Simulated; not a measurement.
# Collinear magnetic orders of LiMnPO4 (Lithiophilite)

A self-consistent run ends on one state, which hangs on the start. Several orders of LiMnPO4 (Lithiophilite) are therefore started and their energies compared.

Method: PBEsol with U = 4 eV on Mn d; plane-wave spin-polarised DFT, collinear, default PAW files, self-consistent single point.

**Measured values to reproduce.**

“Hybrid excitations due to crystal-field, spin-orbit coupling and spin-waves in LiFePO4” (2016, arxiv:1608.05761) quotes from earlier work for LiMnPO4, olivine (bulk crystal): moment (ordered Mn2+ moment along a) 4.29 μB [Literature value from a comparison table].

Most raw output is cut from this account.

In doubt: warnings of the run leave room for a lower electronic state (step 2), so energies may not be the lowest and differences between runs may mislead.

## 1. The starting structure

It takes space group Pnma (No. 62, orthorhombic). Conventional cell: a = 10.460 Å, b = 6.100 Å, c = 4.744 Å, α = 90.00°, β = 90.00°, γ = 90.00°. Nearest to Li lie 6 O at 2.11 to 2.22 Å. Nearest to Mn lie 6 O at 2.13 to 2.28 Å. Nearest to P lie 4 O at 1.53 to 1.55 Å. Nearest to O lie 1 P at 1.54 Å and 2 Li at 2.22 Å and 1 Mn at 2.24 Å. Nearest to O lie 1 P at 1.53 Å and 2 Li at 2.11 Å and 1 Mn at 2.14 Å. Nearest to O lie 1 P at 1.55 Å and 2 Mn at 2.13 to 2.28 Å and 1 Li at 2.16 Å. Farther neighbours and most contacts between anions are not listed.

## 2. Run 1 (ferro ++++)

The first start has every moment pointing the same way.

Input file input.yaml:

```yaml
crystal:
  lattice:
    - [10.46, 0.0, 0.0]
    - [0.0, 6.1, 0.0]
    - [0.0, 0.0, 4.744]
  atoms:
    - { symbol: Li, position: [0.0, 0.0, 0.0] }
    - { symbol: Li, position: [0.5, 0.0, 0.5] }
    - { symbol: Li, position: [0.0, 0.5, 0.0] }
    - { symbol: Li, position: [0.5, 0.5, 0.5] }
    - { symbol: Mn, position: [0.7183, 0.25, 0.9719], spin: 4.5 }
    - { symbol: Mn, position: [0.7817, 0.75, 0.4719], spin: 4.5 }
    - { symbol: Mn, position: [0.2817, 0.75, 0.0281], spin: 4.5 }
    - { symbol: Mn, position: [0.2183, 0.25, 0.5281], spin: 4.5 }
[... 16 atom lines left out ...]
    - { symbol: O, position: [0.1609, 0.9508, 0.7219] }
    - { symbol: O, position: [0.3391, 0.0492, 0.2219] }
    - { symbol: O, position: [0.8391, 0.4508, 0.2781] }
    - { symbol: O, position: [0.6609, 0.5492, 0.7781] }
magnetization:
  spin_polarized: true
kpoints:
  mp_grid: { grid: [4, 4, 6] }
hamiltonian:
  xc: pbesol
  hubbard:
    sites: [{ species: Mn, l: d, u_eff: 4.0 }]
    projectors: ortho-atomic
scf:
  occupations: { method: fermi_dirac, width: 0.02 }
checkpoint:
  write: ground.run
  compress: false
  write_wavefunctions: false
  write_every: 100000
```

Command:

```console
$ dft run input.yaml --threads 32 --pin off --max-ram 92160MiB --backend cuda --events-out ev --progress --plain --runs-dir out --max-vram 78GiB
```

It took 4.9 s on 1 × NVIDIA GB200 with 32 threads of Arm Neoverse V2, shared host; peak memory 1.5 GiB; 40 s of CPU time.

Site moment by element, in μB:

```tsv
element	atoms	mean	spread (r.m.s.)	least	largest
Li	4	0.00	0.00	0.00	0.00
Mn	4	4.21	0.00	4.21	4.21
P	4	0.01	0.00	0.01	0.01
O	16	0.03	0.01	0.02	0.03
```

The atoms farthest from the mean of their element:

```tsv
atom	x, y, z (Å)	site moment (μB)
O13	9.45, 1.52, 3.48	0.02
O14	6.24, 4.57, 1.11	0.02
O15	1.01, 4.57, 1.26	0.02
O16	4.22, 1.52, 3.64	0.02
O21	8.78, 0.30, 1.32	0.03
O22	6.91, 5.80, 3.69	0.03
O23	1.68, 3.35, 3.42	0.03
O24	3.55, 2.75, 1.05	0.03
```

The run ends ferromagnetic, with moments up to 4.21 μB.

## 3. Run 2 (antiferro +−−+)

Opposed moments come next; the k mesh has the same density, so that energies compare.

To compare like with like, the orbital state of the lowest run so far is carried over.

Changes to input.yaml since step 2:

```diff
@@ -11,4 +11,4 @@
     - { symbol: Mn, position: [0.7183, 0.25, 0.9719], spin: 4.5 }
-    - { symbol: Mn, position: [0.7817, 0.75, 0.4719], spin: 4.5 }
-    - { symbol: Mn, position: [0.2817, 0.75, 0.0281], spin: 4.5 }
+    - { symbol: Mn, position: [0.7817, 0.75, 0.4719], spin: -4.5 }
+    - { symbol: Mn, position: [0.2817, 0.75, 0.0281], spin: -4.5 }
     - { symbol: Mn, position: [0.2183, 0.25, 0.5281], spin: 4.5 }
@@ -41,3 +41,64 @@
   hubbard:
-    sites: [{ species: Mn, l: d, u_eff: 4.0 }]
+    occupation_matrices:
+      a4_more:
+        matrix:
+          - [0.9971, 0.0007, 0.0, -0.0004, 0.0]
+          - [0.0007, 0.996, 0.0, -0.0014, 0.0]
+          - [0.0, 0.0, 0.9955, 0.0, 0.0014]
+          - [-0.0004, -0.0014, 0.0, 0.996, 0.0]
+          - [0.0, 0.0, 0.0014, 0.0, 0.9971]
+      a4_less:
+        matrix:
+          - [0.0212, -0.0021, 0.0, 0.0052, 0.0]
+          - [-0.0021, 0.0609, 0.0, 0.0295, 0.0]
+          - [0.0, 0.0, 0.0546, 0.0, -0.0259]
+          - [0.0052, 0.0295, 0.0, 0.0588, 0.0]
+          - [0.0, 0.0, -0.0259, 0.0, 0.0462]
+      a5_more:
+        matrix:
+          - [0.9971, -0.0007, 0.0, -0.0004, 0.0]
+          - [-0.0007, 0.996, 0.0, 0.0014, 0.0]
+          - [0.0, 0.0, 0.9955, 0.0, -0.0014]
+          - [-0.0004, 0.0014, 0.0, 0.996, 0.0]
+          - [0.0, 0.0, -0.0014, 0.0, 0.9971]
+      a5_less:
+        matrix:
+          - [0.0212, 0.0021, 0.0, 0.0052, 0.0]
+          - [0.0021, 0.0609, 0.0, -0.0295, 0.0]
+          - [0.0, 0.0, 0.0546, 0.0, 0.0259]
+          - [0.0052, -0.0295, 0.0, 0.0588, 0.0]
+          - [0.0, 0.0, 0.0259, 0.0, 0.0462]
+      a6_more:
+        matrix:
+          - [0.9971, 0.0007, 0.0, -0.0004, 0.0]
+          - [0.0007, 0.996, 0.0, -0.0014, 0.0]
+          - [0.0, 0.0, 0.9955, 0.0, 0.0014]
+          - [-0.0004, -0.0014, 0.0, 0.996, 0.0]
+          - [0.0, 0.0, 0.0014, 0.0, 0.9971]
+      a6_less:
+        matrix:
+          - [0.0212, -0.0021, 0.0, 0.0052, 0.0]
+          - [-0.0021, 0.0609, 0.0, 0.0295, 0.0]
+          - [0.0, 0.0, 0.0546, 0.0, -0.0259]
+          - [0.0052, 0.0295, 0.0, 0.0588, 0.0]
+          - [0.0, 0.0, -0.0259, 0.0, 0.0462]
+      a7_more:
+        matrix:
+          - [0.9971, -0.0007, 0.0, -0.0004, 0.0]
+          - [-0.0007, 0.996, 0.0, 0.0014, 0.0]
+          - [0.0, 0.0, 0.9955, 0.0, -0.0014]
+          - [-0.0004, 0.0014, 0.0, 0.996, 0.0]
+          - [0.0, 0.0, -0.0014, 0.0, 0.9971]
+      a7_less:
+        matrix:
+          - [0.0212, 0.0021, 0.0, 0.0052, 0.0]
+          - [0.0021, 0.0609, 0.0, -0.0295, 0.0]
+          - [0.0, 0.0, 0.0546, 0.0, 0.0259]
+          - [0.0052, -0.0295, 0.0, 0.0588, 0.0]
+          - [0.0, 0.0, 0.0259, 0.0, 0.0462]
+    sites:
+      - { site: 4, l: d, u_eff: 4.0, starting_ns: [{ spin: up, occupation_matrix: a4_more }, { spin: down, occupation_matrix: a4_less }] }
+      - { site: 5, l: d, u_eff: 4.0, starting_ns: [{ spin: up, occupation_matrix: a5_less }, { spin: down, occupation_matrix: a5_more }] }
+      - { site: 6, l: d, u_eff: 4.0, starting_ns: [{ spin: up, occupation_matrix: a6_less }, { spin: down, occupation_matrix: a6_more }] }
+      - { site: 7, l: d, u_eff: 4.0, starting_ns: [{ spin: up, occupation_matrix: a7_more }, { spin: down, occupation_matrix: a7_less }] }
     projectors: ortho-atomic
@@ -45,2 +106,3 @@
   occupations: { method: fermi_dirac, width: 0.02 }
+  lower_state_search: "off"
 checkpoint:
```

Wall time 4 s (1 × NVIDIA GB200 with 32 threads); peak memory 1.6 GiB.

Site moment by element, in μB:

```tsv
element	atoms	mean	spread (r.m.s.)	least	largest
Li	4	0.00	0.00	0.00	0.00
Mn	4	0.00	4.21	-4.21	4.21
P	4	0.00	0.00	0.00	0.00
O	16	0.00	0.01	-0.01	0.01
```

The atoms farthest from the mean of their element:

```tsv
atom	x, y, z (Å)	site moment (μB)
Mn8	2.28, 1.52, 2.51	4.21
Mn7	2.95, 4.57, 0.13	-4.21
Mn6	8.18, 4.57, 2.24	-4.21
Mn5	7.51, 1.52, 4.61	4.21
O20	0.46, 1.52, 1.39	0.01
O17	5.69, 1.52, 0.98	0.01
O19	4.77, 4.57, 3.76	-0.01
O18	10.00, 4.57, 3.36	-0.01
```

The run ends antiferromagnetic, with moments up to 4.21 μB, 1.81 meV an atom below the first run in free energy.

## 4. Run 3 (antiferro ++−−)

A self-consistent run from these starting moments shows which magnetic state they lead to.

The shells start from the occupation matrices of the lowest run so far, in the hope that the orders share one orbital state.

Input file input.yaml:

```yaml
crystal:
  lattice:
    - [10.46, 0.0, 0.0]
    - [0.0, 6.1, 0.0]
    - [0.0, 0.0, 4.744]
  atoms:
    - { symbol: Li, position: [0.0, 0.0, 0.0] }
    - { symbol: Li, position: [0.5, 0.0, 0.5] }
    - { symbol: Li, position: [0.0, 0.5, 0.0] }
    - { symbol: Li, position: [0.5, 0.5, 0.5] }
    - { symbol: Mn, position: [0.7183, 0.25, 0.9719], spin: 4.5 }
    - { symbol: Mn, position: [0.7817, 0.75, 0.4719], spin: 4.5 }
    - { symbol: Mn, position: [0.2817, 0.75, 0.0281], spin: -4.5 }
    - { symbol: Mn, position: [0.2183, 0.25, 0.5281], spin: -4.5 }
[... 16 atom lines left out ...]
    - { symbol: O, position: [0.1609, 0.9508, 0.7219] }
    - { symbol: O, position: [0.3391, 0.0492, 0.2219] }
    - { symbol: O, position: [0.8391, 0.4508, 0.2781] }
    - { symbol: O, position: [0.6609, 0.5492, 0.7781] }
magnetization:
  spin_polarized: true
kpoints:
  mp_grid: { grid: [4, 4, 6] }
hamiltonian:
  xc: pbesol
  hubbard:
    occupation_matrices:
      a4_more:
        matrix:
          - [0.997, 0.0008, 0.0, -0.0005, 0.0]
          - [0.0008, 0.9958, 0.0, -0.0014, 0.0]
          - [0.0, 0.0, 0.9955, 0.0, 0.0016]
          - [-0.0005, -0.0014, 0.0, 0.9957, 0.0]
          - [0.0, 0.0, 0.0016, 0.0, 0.9969]
      a4_less:
        matrix:
          - [0.0218, -0.0019, 0.0, 0.0054, 0.0]
          - [-0.0019, 0.0622, 0.0, 0.0291, 0.0]
          - [0.0, 0.0, 0.0549, 0.0, -0.0264]
          - [0.0054, 0.0291, 0.0, 0.0598, 0.0]
          - [0.0, 0.0, -0.0264, 0.0, 0.0484]
      a5_more:
        matrix:
          - [0.997, -0.0008, 0.0, -0.0005, 0.0]
          - [-0.0008, 0.9958, 0.0, 0.0014, 0.0]
          - [0.0, 0.0, 0.9955, 0.0, -0.0016]
          - [-0.0005, 0.0014, 0.0, 0.9957, 0.0]
          - [0.0, 0.0, -0.0016, 0.0, 0.9969]
      a5_less:
        matrix:
          - [0.0218, 0.0019, 0.0, 0.0054, 0.0]
          - [0.0019, 0.0622, 0.0, -0.0291, 0.0]
          - [0.0, 0.0, 0.0549, 0.0, 0.0264]
          - [0.0054, -0.0291, 0.0, 0.0598, 0.0]
          - [0.0, 0.0, 0.0264, 0.0, 0.0484]
      a6_more:
        matrix:
          - [0.997, 0.0008, 0.0, -0.0005, 0.0]
          - [0.0008, 0.9958, 0.0, -0.0014, 0.0]
          - [0.0, 0.0, 0.9955, 0.0, 0.0016]
          - [-0.0005, -0.0014, 0.0, 0.9957, 0.0]
          - [0.0, 0.0, 0.0016, 0.0, 0.9969]
      a6_less:
        matrix:
          - [0.0218, -0.0019, 0.0, 0.0054, 0.0]
          - [-0.0019, 0.0622, 0.0, 0.0291, 0.0]
          - [0.0, 0.0, 0.0549, 0.0, -0.0264]
          - [0.0054, 0.0291, 0.0, 0.0598, 0.0]
          - [0.0, 0.0, -0.0264, 0.0, 0.0484]
      a7_more:
        matrix:
          - [0.997, -0.0008, 0.0, -0.0005, 0.0]
          - [-0.0008, 0.9958, 0.0, 0.0014, 0.0]
          - [0.0, 0.0, 0.9955, 0.0, -0.0016]
          - [-0.0005, 0.0014, 0.0, 0.9957, 0.0]
          - [0.0, 0.0, -0.0016, 0.0, 0.9969]
      a7_less:
        matrix:
          - [0.0218, 0.0019, 0.0, 0.0054, 0.0]
          - [0.0019, 0.0622, 0.0, -0.0291, 0.0]
          - [0.0, 0.0, 0.0549, 0.0, 0.0264]
          - [0.0054, -0.0291, 0.0, 0.0598, 0.0]
          - [0.0, 0.0, 0.0264, 0.0, 0.0484]
    sites:
      - { site: 4, l: d, u_eff: 4.0, starting_ns: [{ spin: up, occupation_matrix: a4_more }, { spin: down, occupation_matrix: a4_less }] }
      - { site: 5, l: d, u_eff: 4.0, starting_ns: [{ spin: up, occupation_matrix: a5_more }, { spin: down, occupation_matrix: a5_less }] }
      - { site: 6, l: d, u_eff: 4.0, starting_ns: [{ spin: up, occupation_matrix: a6_less }, { spin: down, occupation_matrix: a6_more }] }
      - { site: 7, l: d, u_eff: 4.0, starting_ns: [{ spin: up, occupation_matrix: a7_less }, { spin: down, occupation_matrix: a7_more }] }
    projectors: ortho-atomic
scf:
  occupations: { method: fermi_dirac, width: 0.02 }
  lower_state_search: "off"
checkpoint:
  write: ground.run
  compress: false
  write_wavefunctions: false
  write_every: 100000
```

It took 3.7 s on 1 × NVIDIA GB200 with 32 threads; peak memory 1.5 GiB.

Site moment by element, in μB:

```tsv
element	atoms	mean	spread (r.m.s.)	least	largest
Li	4	0.00	0.00	0.00	0.00
Mn	4	0.00	4.21	-4.21	4.21
P	4	0.00	0.00	0.00	0.00
O	16	0.00	0.02	-0.03	0.03
```

The atoms farthest from the mean of their element:

```tsv
atom	x, y, z (Å)	site moment (μB)
Mn8	2.28, 1.52, 2.51	-4.21
Mn7	2.95, 4.57, 0.13	-4.21
Mn6	8.18, 4.57, 2.24	4.21
Mn5	7.51, 1.52, 4.61	4.21
O28	6.91, 3.35, 3.69	0.03
O27	8.78, 2.75, 1.32	0.03
O21	8.78, 0.30, 1.32	0.03
O22	6.91, 5.80, 3.69	0.03
```

The run ends antiferromagnetic, with moments up to 4.21 μB, 0.370 meV an atom below the first run in free energy.

## 5. Order 4, typed as antiferro +−+−

The density is converged from the given moments; the state reached depends on that start.

The shells start from the occupation matrices of the lowest run so far, in the hope that the orders share one orbital state.

Changes to input.yaml since step 4:

```diff
@@ -11,4 +11,4 @@
     - { symbol: Mn, position: [0.7183, 0.25, 0.9719], spin: 4.5 }
-    - { symbol: Mn, position: [0.7817, 0.75, 0.4719], spin: 4.5 }
-    - { symbol: Mn, position: [0.2817, 0.75, 0.0281], spin: -4.5 }
+    - { symbol: Mn, position: [0.7817, 0.75, 0.4719], spin: -4.5 }
+    - { symbol: Mn, position: [0.2817, 0.75, 0.0281], spin: 4.5 }
     - { symbol: Mn, position: [0.2183, 0.25, 0.5281], spin: -4.5 }
@@ -100,4 +100,4 @@
       - { site: 4, l: d, u_eff: 4.0, starting_ns: [{ spin: up, occupation_matrix: a4_more }, { spin: down, occupation_matrix: a4_less }] }
-      - { site: 5, l: d, u_eff: 4.0, starting_ns: [{ spin: up, occupation_matrix: a5_more }, { spin: down, occupation_matrix: a5_less }] }
-      - { site: 6, l: d, u_eff: 4.0, starting_ns: [{ spin: up, occupation_matrix: a6_less }, { spin: down, occupation_matrix: a6_more }] }
+      - { site: 5, l: d, u_eff: 4.0, starting_ns: [{ spin: up, occupation_matrix: a5_less }, { spin: down, occupation_matrix: a5_more }] }
+      - { site: 6, l: d, u_eff: 4.0, starting_ns: [{ spin: up, occupation_matrix: a6_more }, { spin: down, occupation_matrix: a6_less }] }
       - { site: 7, l: d, u_eff: 4.0, starting_ns: [{ spin: up, occupation_matrix: a7_less }, { spin: down, occupation_matrix: a7_more }] }
```

Wall time 4.3 s (1 × NVIDIA GB200 with 32 threads); peak memory 1.6 GiB.

The run ends antiferromagnetic, with moments up to 4.21 μB, 1.58 meV an atom below the first run in free energy.

## 6. Order 5, typed as ferri +++−

The shells start from the occupation matrices of the lowest run so far, in the hope that the orders share one orbital state.

Changes to input.yaml since step 5:

```diff
@@ -11,3 +11,3 @@
     - { symbol: Mn, position: [0.7183, 0.25, 0.9719], spin: 4.5 }
-    - { symbol: Mn, position: [0.7817, 0.75, 0.4719], spin: -4.5 }
+    - { symbol: Mn, position: [0.7817, 0.75, 0.4719], spin: 4.5 }
     - { symbol: Mn, position: [0.2817, 0.75, 0.0281], spin: 4.5 }
@@ -100,3 +100,3 @@
       - { site: 4, l: d, u_eff: 4.0, starting_ns: [{ spin: up, occupation_matrix: a4_more }, { spin: down, occupation_matrix: a4_less }] }
-      - { site: 5, l: d, u_eff: 4.0, starting_ns: [{ spin: up, occupation_matrix: a5_less }, { spin: down, occupation_matrix: a5_more }] }
+      - { site: 5, l: d, u_eff: 4.0, starting_ns: [{ spin: up, occupation_matrix: a5_more }, { spin: down, occupation_matrix: a5_less }] }
       - { site: 6, l: d, u_eff: 4.0, starting_ns: [{ spin: up, occupation_matrix: a6_more }, { spin: down, occupation_matrix: a6_less }] }
```

Elapsed: 5.5 s, on 1 × NVIDIA GB200 with 32 threads; peak memory 1.6 GiB.

The run ends ferrimagnetic, with moments up to 4.21 μB, 0.941 meV an atom below the first run in free energy.

## 7. Start 6: ferro ++++

The same order again, its shells started from the orbital state of the lowest run.

Changes to input.yaml since step 6:

```diff
@@ -13,3 +13,3 @@
     - { symbol: Mn, position: [0.2817, 0.75, 0.0281], spin: 4.5 }
-    - { symbol: Mn, position: [0.2183, 0.25, 0.5281], spin: -4.5 }
+    - { symbol: Mn, position: [0.2183, 0.25, 0.5281], spin: 4.5 }
     - { symbol: P, position: [0.9077, 0.25, 0.4081] }
@@ -102,3 +102,3 @@
       - { site: 6, l: d, u_eff: 4.0, starting_ns: [{ spin: up, occupation_matrix: a6_more }, { spin: down, occupation_matrix: a6_less }] }
-      - { site: 7, l: d, u_eff: 4.0, starting_ns: [{ spin: up, occupation_matrix: a7_less }, { spin: down, occupation_matrix: a7_more }] }
+      - { site: 7, l: d, u_eff: 4.0, starting_ns: [{ spin: up, occupation_matrix: a7_more }, { spin: down, occupation_matrix: a7_less }] }
     projectors: ortho-atomic
```

Run time: 3.1 s. Hardware: 1 × NVIDIA GB200 with 32 threads; peak memory 1.5 GiB; 29 s of CPU time.

The run ends ferromagnetic, with moments up to 4.21 μB.

It ends on the same state as the earlier run of this order.

## 8. The states side by side

Lowest of the starts tried; no proof of the ground state. Ranking, by row:

```tsv
typed order	final state	order kept	energy over the lowest (meV an atom)	energy (meV a magnetic atom)	largest moment (μB)	net moment (μB a cell)	atoms
antiferro +--+	antiferromagnetic	yes	0	0	4.207	0	28
antiferro +-+-	antiferromagnetic	yes	0.227	1.586	4.207	0	28
ferri +++-	ferrimagnetic	yes	0.87	6.087	4.213	10	28
antiferro ++--	antiferromagnetic	yes	1.441	10.09	4.212	0	28
ferro ++++	ferromagnetic	yes	1.811	12.68	4.213	20	28
```

## 9. Against a Heisenberg model

Couplings from a run on the lowest state (constrained moments), for some of the shells:

```tsv
pair	distance (Å)	mean J (meV)	range within the shell (meV)
Mn–Mn	3.92	-1.52	0
Mn–Mn	4.74	-0.0348	0
Mn–Mn	5.50	-0.513	0
Mn–Mn	5.64	-0.0192	0
Mn–Mn	5.86	-0.0638	0
Mn–Mn	6.10	-0.180	0
Mn–Mn	6.64	-0.00842	0
Mn–Mn	7.09	-0.00196	0
```

With E = −Σ J e·e over ordered pairs, summed pair by pair out to 10.46 Å, the orders cost (meV a magnetic atom):

```tsv
typed order	self-consistent	from the couplings
antiferro +--+	0.0	0.0
antiferro +-+-	1.6	1.8
ferri +++-	6.1	7.0
antiferro ++--	10.1	11.8
ferro ++++	12.7	14.2
```

## 10. Results

| Quantity | Value |
| --- | --- |
| lowest state found | antiferromagnetic (typed antiferro +−−+) |
| largest site moment in that state | 4.21 μB |
| net moment a cell in that state | 0 μB |
| next state | antiferromagnetic, 1.59 meV a magnetic atom higher |

What this shows: Of the runs that finished, the antiferromagnetic state from the start «antiferro +−−+» lies lowest, with moments up to 4.21 μB, 1.6 meV a magnetic atom below the next, another antiferromagnetic state. The two lowest states lie so close that the mesh, the functional or spin–orbit coupling could swap them. The moments on Mn change by no more than 1 % between the orders, so they keep their size. The couplings rank the orders as the self-consistent runs do; the largest miss is 1.72 meV, on an order at 10.1 meV.

Caveats: Only the starts of this study were tried, which is no proof of the ground state: further patterns and wavevectors are not in the ranking. Computed site moments are spin alone, inside a sphere; measured ones hold the orbital part as well. The cell is a database entry; whether it is the phase that this substance takes at low temperature was not checked, so the results belong to this structure alone. The program's own search for lower states was off in the run that this rests on.

Computed beside measured:

| quantity | measured | PBEsol with U = 4 eV on Mn d |
| --- | --- | --- |
| moment (Mn) (μB) | 4.29 | 4.21 (-1.9 %) |

Measured values from arxiv:1608.05761 (2016).

**Verdict.** The moment is off by -1.9 %. No cell relaxation is part of this session.

[Logs and program files are shortened in this print: banners, set-up blocks, solver, clock and traceback lines can be left out without a mark of their own.]

[Logs are printed without paths, hosts, clocks, repeated set-up lines and the standing remarks that a program may print on its own settings, such as how far it seeks lower states.]

[Hosts, paths, dates, database ids (printed as entryN), source tags and the programs' standing remarks are cut or masked in the printed files.]

[Where a cell is said to come from a database of computed structures, the database is the Materials Project.]
